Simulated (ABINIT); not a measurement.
# MgO (P6_3mc): bands and cutoff in G0W0 with ABINIT, part 2 of 2

What does each rung of G0W0 on MgO (P6_3mc) cost, and what does it buy?

ABINIT 10.8.3; PBEsol and many-body steps on it, plane waves. Known limits of the many-body steps: not at the basis limit; coarse k mesh.

So far. Step 3 (Screening, 3×3×4 mesh, 186 bands, screening to 170.3 eV): Local fields lower ε∞ by 7 %. On a Γ-centred mesh this coarse the value itself is usually too large, while a short band sum pulls it down. Step 4 (186 bands, 170.3 eV): The gap on the mesh goes from 3.36 eV to 5.38 eV, a correction of +2.02 eV.

## Step 6: 274 bands, 225.3 eV

This step: G0W0 on PBEsol, plane waves, norm-conserving pseudopotentials.

Contents of run.abi:

```
acell 3*1.0 Angstrom
rprim 
  3.307786986490 0.000000000027 0.000000000000
  -1.653893493269 2.864627560595 0.000000000000
  0.000000000000 0.000000000000 4.982881670000
ntypat 2
znucl 12 8
natom 4
typat 1 1 2 2
xred 
  0.333333333333 0.666666666667 0.002159740000
  0.666666666667 0.333333333333 0.502159740000
  0.333333333333 0.666666666667 0.402440260000
  0.666666666667 0.333333333333 0.902440260000
pp_dirpath "pseudos"
pseudos "Mg.upf, O.upf"
ecut 38
ngkpt 3 3 4
nshiftk 1
shiftk 0 0 0
kptopt 1
chksymbreak 0
istwfk *1
occopt 1
irdwfk 1
optdriver 4
nband 274
gwcalctyp 0
ecutsigx 38
symsigma 1
nkptgw 2
kptgw 
  0.0000000000 0.0000000000 0.0000000000
  0.0000000000 0.0000000000 0.5000000000
bdgw 
  14 18
  13 18
ecuteps 8.28
irdscr 1
ppmodel 1
indata_prefix "in"
outdata_prefix "out"
tmpdata_prefix "tmp"
```

The run is started by

```sh
OMP_NUM_THREADS=1 mpirun -n 4 abinit run.abi > log
```

Log:

```text
.Version 10.8.3 of ABINIT. v10.8.2 released Aug 2026.

 Symmetries : space group P6_3 m c (#186); Bravais hP (primitive hexag.)
[... echo of the input left out ...]
== DATASET  1 ==================================================================
-   mpi_nproc: 4, omp_nthreads: 1 (-1 if OMP is not activated)

--- !DatasetInfo
iteration_state: {dtset: 1, }
dimensions: {natom: 4, nkpt: 9, mband: 274, nsppol: 1, nspinor: 1, nspden: 1, mpw: 3588, }
cutoff_energies: {ecut:  38.0, pawecutdg:  -1.0, }
electrons: {nelect:   3.20000000E+01, charge:   0.00000000E+00, occopt:   1.00000000E+00, tsmear:   1.00000000E-02, }

 SIGMA: Calculation of the GW corrections

 Based on a program developped by R.W. Godby, V. Olevano, G. Onida, and L. Reining.
 Incorporated in ABINIT by V. Olevano, G.-M. Rignanese, and M. Torrent.
.Using double precision arithmetic ; gwpc =  8

[... cell and pseudopotentials left out ...]
--------------------------------------------------------------------------------

 ==== K-mesh for the wavefunctions ====
 Number of points in the irreducible wedge :     9
[... list of points left out ...]
 Together with 12 symmetry operations and time-reversal symmetry
 yields    36 points in the full Brillouin Zone.

 ==== Q-mesh for screening function ====
 Number of points in the irreducible wedge :     9
[... list of points left out ...]
 Together with 12 symmetry operations and time-reversal symmetry
 yields    36 points in the full Brillouin Zone.

 vcoul_init : cutoff-mode = AUXILIARY_FUNCTION
 q-points for optical limit:   1
     1)      0.000010    0.000020    0.000030
 setmesh: FFT mesh size selected  =    32x   32x   54
          total number of points  =        55296

 Number of electrons calculated from density =   32.0000; Expected =   32.0000
[...]
number of omega for Sigma on real axis              0
 max omega for Sigma on real axis  [eV]           0.00
 zcut for avoiding poles [eV]                     0.10

 EPSILON^-1 parameters (SCR file):
 dimension of the eps^-1 matrix on file            367
 dimension of the eps^-1 matrix used               367
 number of plane-waves for wavefunctions          3549
 number of bands                                   274
 number of q-points in IBZ                           9
 number of frequencies                               2
 number of real frequencies                          1
 number of imag frequencies                          1

 matrix elements of self-energy operator (all in [eV])

 Perturbative Calculation

--- !SelfEnergy_ee
iteration_state: {dtset: 1, }
kpoint     : [   0.000,    0.000,    0.000, ]
spin       : 1
KS_gap     :    3.365
QP_gap     :    5.460
Delta_QP_KS:    2.095
data: !SigmaeeData |
     Band     E0 <VxcDFT>   SigX SigC(E0)      Z dSigC/dE  Sig(E)    E-E0       E
       14   1.814 -19.089 -24.542   3.764   0.791  -0.265 -20.424  -1.335   0.479
       15   1.814 -19.089 -24.542   3.764   0.791  -0.265 -20.424  -1.335   0.479
       16   2.259 -19.446 -24.496   3.558   0.793  -0.261 -20.629  -1.183   1.075
[...]
--- !SelfEnergy_ee
iteration_state: {dtset: 1, }
kpoint     : [   0.000,    0.000,    0.500, ]
spin       : 1
KS_gap     :    6.505
QP_gap     :    9.059
Delta_QP_KS:    2.554
data: !SigmaeeData |
     Band     E0 <VxcDFT>   SigX SigC(E0)      Z dSigC/dE  Sig(E)    E-E0       E
[...]
17   8.143 -12.734  -8.127  -3.189   0.842  -0.188 -11.540   1.194   9.337
       18   8.143 -12.734  -8.127  -3.189   0.842  -0.188 -11.540   1.194   9.337

== END DATASET(S) ==============================================================
================================================================================

 -outvars: echo values of variables after computation  --------
           etotal      0.0000000000E+00
            nband         274
             nkpt           9
          spgroup         186
 [... the other variables as echoed above ...]

 Calculation completed.
```

Wall time 38 s (4 MPI ranks of Arm Neoverse V2, shared host); peak memory 1.6 GiB.

This step gave:

```
G0W0 gap on the points computed              : 5.46 eV
starting gap on the mesh                     : 3.365 eV
k of the valence top                         : 0, 0, 0
k of the conduction bottom                   : 0, 0, 0
Z at the valence top                         : 0.793
Z at the conduction bottom                   : 0.857
least direct G0W0 gap on the computed points : 5.46 eV
```

Against G0W0 in ABINIT (3×3×4 mesh, 186 bands, screening to 170.3 eV, Godby-Needs plasmon pole), the gap moves by +0.075 eV.

## Step 7: Screening, 3×3×4 mesh, 414 bands, screening to 300.4 eV

This step: RPA screening on PBEsol, plane waves, norm-conserving pseudopotentials.

Edit run.abi of step 6 so:

```diff
@@ -25,17 +25,8 @@
 irdwfk 1
-optdriver 4
-nband 274
-gwcalctyp 0
-ecutsigx 38
-symsigma 1
-nkptgw 2
-kptgw 
-  0.0000000000 0.0000000000 0.0000000000
-  0.0000000000 0.0000000000 0.5000000000
-bdgw 
-  14 18
-  13 18
-ecuteps 8.28
-irdscr 1
-ppmodel 1
+optdriver 3
+nband 414
+ecuteps 11.04
+inclvkb 2
+awtr 1
+symchi 1
 indata_prefix "in"
```

Log:

```text
.Version 10.8.3 of ABINIT. v10.8.2 released Aug 2026.

 Symmetries : space group P6_3 m c (#186); Bravais hP (primitive hexag.)
[... echo of the input left out ...]
== DATASET  1 ==================================================================
-   mpi_nproc: 4, omp_nthreads: 1 (-1 if OMP is not activated)

--- !DatasetInfo
iteration_state: {dtset: 1, }
dimensions: {natom: 4, nkpt: 9, mband: 414, nsppol: 1, nspinor: 1, nspden: 1, mpw: 3588, }
cutoff_energies: {ecut:  38.0, pawecutdg:  -1.0, }
[...]
--------------------------------------------------------------------------------
[... chi0 elements left out ...]
 For q-point:  0.000010 0.000020 0.000030
  dielectric constant =   3.0707
  dielectric constant without local fields =   3.3263

  Average fulfillment of the sum rule on Im[epsilon] for q-point    1 :     90.44  [%]
[... wings left out ...]
  q-point number  2        q = ( 0.333333, 0.000000, 0.000000) [r.l.u.]
--------------------------------------------------------------------------------
[... chi0 elements left out ...]
  Average fulfillment of the sum rule on Im[epsilon] for q-point    2 :     93.45  [%]

 [... 7 further q-points ...]
```

Elapsed: 5.6 min, on 4 MPI ranks; peak memory 3.4 GiB; 22 min of CPU time.

Numbers from this step:

| Quantity | Value |
| --- | --- |
| ε∞ with local fields, on this mesh, along the program's q direction | 3.071 |
| the same without local fields | 3.326 |
| plasma frequency | 30.57 eV |
| plane waves in the screening matrix | 579 |

## Step 8: 414 bands, 300.4 eV

This step: G0W0 on PBEsol, plane waves, norm-conserving pseudopotentials.

Edit run.abi of step 7 so:

```diff
@@ -25,8 +25,17 @@
 irdwfk 1
-optdriver 3
+optdriver 4
 nband 414
+gwcalctyp 0
+ecutsigx 38
+symsigma 1
+nkptgw 2
+kptgw 
+  0.0000000000 0.0000000000 0.0000000000
+  0.0000000000 0.0000000000 0.5000000000
+bdgw 
+  14 18
+  13 18
 ecuteps 11.04
-inclvkb 2
-awtr 1
-symchi 1
+irdscr 1
+ppmodel 1
 indata_prefix "in"
```

Log:

```text
.Version 10.8.3 of ABINIT. v10.8.2 released Aug 2026.

 Symmetries : space group P6_3 m c (#186); Bravais hP (primitive hexag.)
[... echo of the input left out ...]
== DATASET  1 ==================================================================
-   mpi_nproc: 4, omp_nthreads: 1 (-1 if OMP is not activated)

--- !DatasetInfo
iteration_state: {dtset: 1, }
dimensions: {natom: 4, nkpt: 9, mband: 414, nsppol: 1, nspinor: 1, nspden: 1, mpw: 3588, }
cutoff_energies: {ecut:  38.0, pawecutdg:  -1.0, }
[...]
Band     E0 <VxcDFT>   SigX SigC(E0)      Z dSigC/dE  Sig(E)    E-E0       E
[...]
17   8.143 -12.734  -8.127  -3.263   0.841  -0.189 -11.603   1.130   9.274
       18   8.143 -12.734  -8.127  -3.263   0.841  -0.189 -11.603   1.130   9.274

== END DATASET(S) ==============================================================
================================================================================

 -outvars: echo values of variables after computation  --------
           etotal      0.0000000000E+00
            nband         414
             nkpt           9
          spgroup         186
 [... the other variables as echoed above ...]

 Calculation completed.
```

It took 2.3 min on 4 MPI ranks; peak memory 3.7 GiB.

Numbers from this step:

```
G0W0 gap on the points computed              : 5.528 eV
starting gap on the mesh                     : 3.365 eV
k of the valence top                         : 0, 0, 0
k of the conduction bottom                   : 0, 0, 0
least direct G0W0 gap on the computed points : 5.528 eV
```

Against G0W0 in ABINIT (3×3×4 mesh, 274 bands, screening to 225.3 eV, Godby-Needs plasmon pole), the gap moves by +0.068 eV.

## Step 9: Screening, 3×3×4 mesh, 606 bands, screening to 390.5 eV

This step: RPA screening on PBEsol, plane waves, norm-conserving pseudopotentials.

Edit run.abi of step 8 so:

```diff
@@ -25,17 +25,8 @@
 irdwfk 1
-optdriver 4
-nband 414
-gwcalctyp 0
-ecutsigx 38
-symsigma 1
-nkptgw 2
-kptgw 
-  0.0000000000 0.0000000000 0.0000000000
-  0.0000000000 0.0000000000 0.5000000000
-bdgw 
-  14 18
-  13 18
-ecuteps 11.04
-irdscr 1
-ppmodel 1
+optdriver 3
+nband 606
+ecuteps 14.35
+inclvkb 2
+awtr 1
+symchi 1
 indata_prefix "in"
```

Log:

```text
.Version 10.8.3 of ABINIT. v10.8.2 released Aug 2026.

 Symmetries : space group P6_3 m c (#186); Bravais hP (primitive hexag.)
[... echo of the input left out ...]
== DATASET  1 ==================================================================
-   mpi_nproc: 4, omp_nthreads: 1 (-1 if OMP is not activated)

--- !DatasetInfo
iteration_state: {dtset: 1, }
dimensions: {natom: 4, nkpt: 9, mband: 606, nsppol: 1, nspinor: 1, nspden: 1, mpw: 3588, }
cutoff_energies: {ecut:  38.0, pawecutdg:  -1.0, }
[...]
--------------------------------------------------------------------------------
[... chi0 elements left out ...]
 For q-point:  0.000010 0.000020 0.000030
  dielectric constant =   3.0702
  dielectric constant without local fields =   3.3269

  Average fulfillment of the sum rule on Im[epsilon] for q-point    1 :     97.97  [%]
[... wings left out ...]
  q-point number  2        q = ( 0.333333, 0.000000, 0.000000) [r.l.u.]
--------------------------------------------------------------------------------
[... chi0 elements left out ...]
  Average fulfillment of the sum rule on Im[epsilon] for q-point    2 :    100.46  [%]

 [... 7 further q-points ...]
```

The job ended after 13 min (4 MPI ranks; peak memory 4.7 GiB; 52 min of CPU time).

Numbers from this step:

```yaml
eps_infinity_with_local_fields_on_this_mesh_along_the_program_s_q_direction: 3.070
the_same_without_local_fields: 3.327
plasma_frequency: 30.57 eV
plane_waves_in_the_screening_matrix: 845
```

## Step 10: 606 bands, 390.5 eV

This step: G0W0 on PBEsol, plane waves, norm-conserving pseudopotentials.

Edit run.abi of step 9 so:

```diff
@@ -25,8 +25,17 @@
 irdwfk 1
-optdriver 3
+optdriver 4
 nband 606
+gwcalctyp 0
+ecutsigx 38
+symsigma 1
+nkptgw 2
+kptgw 
+  0.0000000000 0.0000000000 0.0000000000
+  0.0000000000 0.0000000000 0.5000000000
+bdgw 
+  14 18
+  13 18
 ecuteps 14.35
-inclvkb 2
-awtr 1
-symchi 1
+irdscr 1
+ppmodel 1
 indata_prefix "in"
```

Log:

```text
.Version 10.8.3 of ABINIT. v10.8.2 released Aug 2026.

 Symmetries : space group P6_3 m c (#186); Bravais hP (primitive hexag.)
[... echo of the input left out ...]
== DATASET  1 ==================================================================
-   mpi_nproc: 4, omp_nthreads: 1 (-1 if OMP is not activated)

--- !DatasetInfo
iteration_state: {dtset: 1, }
dimensions: {natom: 4, nkpt: 9, mband: 606, nsppol: 1, nspinor: 1, nspden: 1, mpw: 3588, }
cutoff_energies: {ecut:  38.0, pawecutdg:  -1.0, }
[...]
Band     E0 <VxcDFT>   SigX SigC(E0)      Z dSigC/dE  Sig(E)    E-E0       E
[...]
17   8.143 -12.734  -8.127  -3.316   0.841  -0.190 -11.649   1.085   9.228
       18   8.143 -12.734  -8.127  -3.316   0.841  -0.190 -11.649   1.085   9.228

== END DATASET(S) ==============================================================
================================================================================

 -outvars: echo values of variables after computation  --------
           etotal      0.0000000000E+00
            nband         606
             nkpt           9
          spgroup         186
 [... the other variables as echoed above ...]

 Calculation completed.
```

It took 6.9 min on 4 MPI ranks; peak memory 5.8 GiB; 28 min of CPU time.

Numbers from this step:

| Property | Result |
| --- | --- |
| G0W0 gap on the points computed | 5.569 eV |
| starting gap on the mesh | 3.365 eV |
| k of the valence top | 0, 0, 0 |
| k of the conduction bottom | 0, 0, 0 |
| least direct G0W0 gap on the computed points | 5.569 eV |

Against G0W0 in ABINIT (3×3×4 mesh, 414 bands, screening to 300.4 eV, Godby-Needs plasmon pole), the gap moves by +0.041 eV.

## Step 11: Screening, 3×3×4 mesh, 873 bands, screening to 500.7 eV

This step: RPA screening on PBEsol, plane waves, norm-conserving pseudopotentials.

Edit run.abi of step 10 so:

```diff
@@ -25,17 +25,8 @@
 irdwfk 1
-optdriver 4
-nband 606
-gwcalctyp 0
-ecutsigx 38
-symsigma 1
-nkptgw 2
-kptgw 
-  0.0000000000 0.0000000000 0.0000000000
-  0.0000000000 0.0000000000 0.5000000000
-bdgw 
-  14 18
-  13 18
-ecuteps 14.35
-irdscr 1
-ppmodel 1
+optdriver 3
+nband 873
+ecuteps 18.4
+inclvkb 2
+awtr 1
+symchi 1
 indata_prefix "in"
```

Log:

```text
.Version 10.8.3 of ABINIT. v10.8.2 released Aug 2026.

 Symmetries : space group P6_3 m c (#186); Bravais hP (primitive hexag.)
[... echo of the input left out ...]
== DATASET  1 ==================================================================
-   mpi_nproc: 4, omp_nthreads: 1 (-1 if OMP is not activated)

--- !DatasetInfo
iteration_state: {dtset: 1, }
dimensions: {natom: 4, nkpt: 9, mband: 873, nsppol: 1, nspinor: 1, nspden: 1, mpw: 3588, }
cutoff_energies: {ecut:  38.0, pawecutdg:  -1.0, }
[...]
--------------------------------------------------------------------------------
[... chi0 elements left out ...]
 For q-point:  0.000010 0.000020 0.000030
  dielectric constant =   3.0698
  dielectric constant without local fields =   3.3272

  Average fulfillment of the sum rule on Im[epsilon] for q-point    1 :    103.76  [%]
[... wings left out ...]
  q-point number  2        q = ( 0.333333, 0.000000, 0.000000) [r.l.u.]
--------------------------------------------------------------------------------
[... chi0 elements left out ...]
  Average fulfillment of the sum rule on Im[epsilon] for q-point    2 :    105.81  [%]

 [... 7 further q-points ...]
```

Wall time 30 min (4 MPI ranks); peak memory 5.6 GiB; 2 h of CPU time.

Numbers from this step:

```
ε∞ with local fields, on this mesh, along the program's q direction : 3.070
the same without local fields                                       : 3.327
plasma frequency                                                    : 30.57 eV
plane waves in the screening matrix                                 : 1171
```

## Step 12: 873 bands, 500.7 eV

This step: G0W0 on PBEsol, plane waves, norm-conserving pseudopotentials.

Edit run.abi of step 11 so:

```diff
@@ -25,8 +25,17 @@
 irdwfk 1
-optdriver 3
+optdriver 4
 nband 873
+gwcalctyp 0
+ecutsigx 38
+symsigma 1
+nkptgw 2
+kptgw 
+  0.0000000000 0.0000000000 0.0000000000
+  0.0000000000 0.0000000000 0.5000000000
+bdgw 
+  14 18
+  13 18
 ecuteps 18.4
-inclvkb 2
-awtr 1
-symchi 1
+irdscr 1
+ppmodel 1
 indata_prefix "in"
```

Log:

```text
.Version 10.8.3 of ABINIT. v10.8.2 released Aug 2026.

 Symmetries : space group P6_3 m c (#186); Bravais hP (primitive hexag.)
[... echo of the input left out ...]
== DATASET  1 ==================================================================
-   mpi_nproc: 4, omp_nthreads: 1 (-1 if OMP is not activated)

--- !DatasetInfo
iteration_state: {dtset: 1, }
dimensions: {natom: 4, nkpt: 9, mband: 873, nsppol: 1, nspinor: 1, nspden: 1, mpw: 3588, }
cutoff_energies: {ecut:  38.0, pawecutdg:  -1.0, }
[...]
Band     E0 <VxcDFT>   SigX SigC(E0)      Z dSigC/dE  Sig(E)    E-E0       E
[...]
17   8.143 -12.734  -8.127  -3.355   0.841  -0.190 -11.681   1.053   9.196
       18   8.143 -12.734  -8.127  -3.355   0.841  -0.190 -11.681   1.053   9.196

== END DATASET(S) ==============================================================
================================================================================

 -outvars: echo values of variables after computation  --------
           etotal      0.0000000000E+00
            nband         873
             nkpt           9
          spgroup         186
 [... the other variables as echoed above ...]

 Calculation completed.
```

The job ended after 18 min (4 MPI ranks; peak memory 8 GiB).

Numbers from this step:

```yaml
g0w0_gap_on_the_points_computed: 5.602 eV
starting_gap_on_the_mesh: 3.365 eV
k_of_the_valence_top: 0, 0, 0
k_of_the_conduction_bottom: 0, 0, 0
least_direct_g0w0_gap_on_the_computed_points: 5.602 eV
```

Against G0W0 in ABINIT (3×3×4 mesh, 606 bands, screening to 390.5 eV, Godby-Needs plasmon pole), the gap moves by +0.033 eV.

## Step 13: Side by side

Times are wall times on 4 MPI ranks of Arm Neoverse V2, shared host, good to a factor of about two. A run's time includes the screening step that it read.

```
                run   mesh  bands  screening cutoff (eV)  DFT gap (eV)  gap on the mesh (eV)  direct (eV)  ε∞ used     time
186 bands, 170.3 eV  3×3×4    186                  170.3         3.365                 5.385        5.385     3.07     68 s
274 bands, 225.3 eV  3×3×4    274                  225.3         3.365                 5.460        5.460     3.07  2.4 min
414 bands, 300.4 eV  3×3×4    414                  300.4         3.365                 5.528        5.528     3.07  7.9 min
606 bands, 390.5 eV  3×3×4    606                  390.5         3.365                 5.569        5.569     3.07   20 min
873 bands, 500.7 eV  3×3×4    873                  500.7         3.365                 5.602        5.602     3.07   48 min
```

## Step 14: What came out

| Property | Result |
| --- | --- |
| 186 bands, 170.3 eV | 5.385 eV |
| 274 bands, 225.3 eV | 5.460 eV |
| 414 bands, 300.4 eV | 5.528 eV |
| 606 bands, 390.5 eV | 5.569 eV |
| 873 bands, 500.7 eV | 5.602 eV |
| known limits | not at the basis limit; coarse k mesh |

In words: From the first rung to the last the gap moves by +0.22 eV for 42 times the time. In the G0W0 runs levels were corrected at 2 k points alone, so a gap called «on the mesh» is the least over those, and an edge elsewhere would be missed. The 3×3×4 mesh is coarse for this cell, which bears on the long-range parts of exchange and screening.

[Paths, hosts, dates, memory and timing lines, banners, echoed tables and standing remarks are left out of the program output.]

[Logs are printed without paths, hosts, clocks, repeated set-up lines and the standing remarks that a program may print on its own settings, such as how far it seeks lower states.]

[Runs of the session that timed out or met a known fault of the program may be left out.]

[Hosts, paths, dates, database ids (printed as entryN), source tags and the programs' standing remarks are cut or masked in the printed files.]

[G0W0 gaps are taken among the corrected bands and points alone; a level outside them can change the order at an edge.]

[Where the unnamed code stands beside ABINIT at settings called matched, ABINIT's density can come from a denser mesh and the files from another edition; pairs whose starting gaps differed by over 0.03 eV were left out, so agreement reads better than it is.]
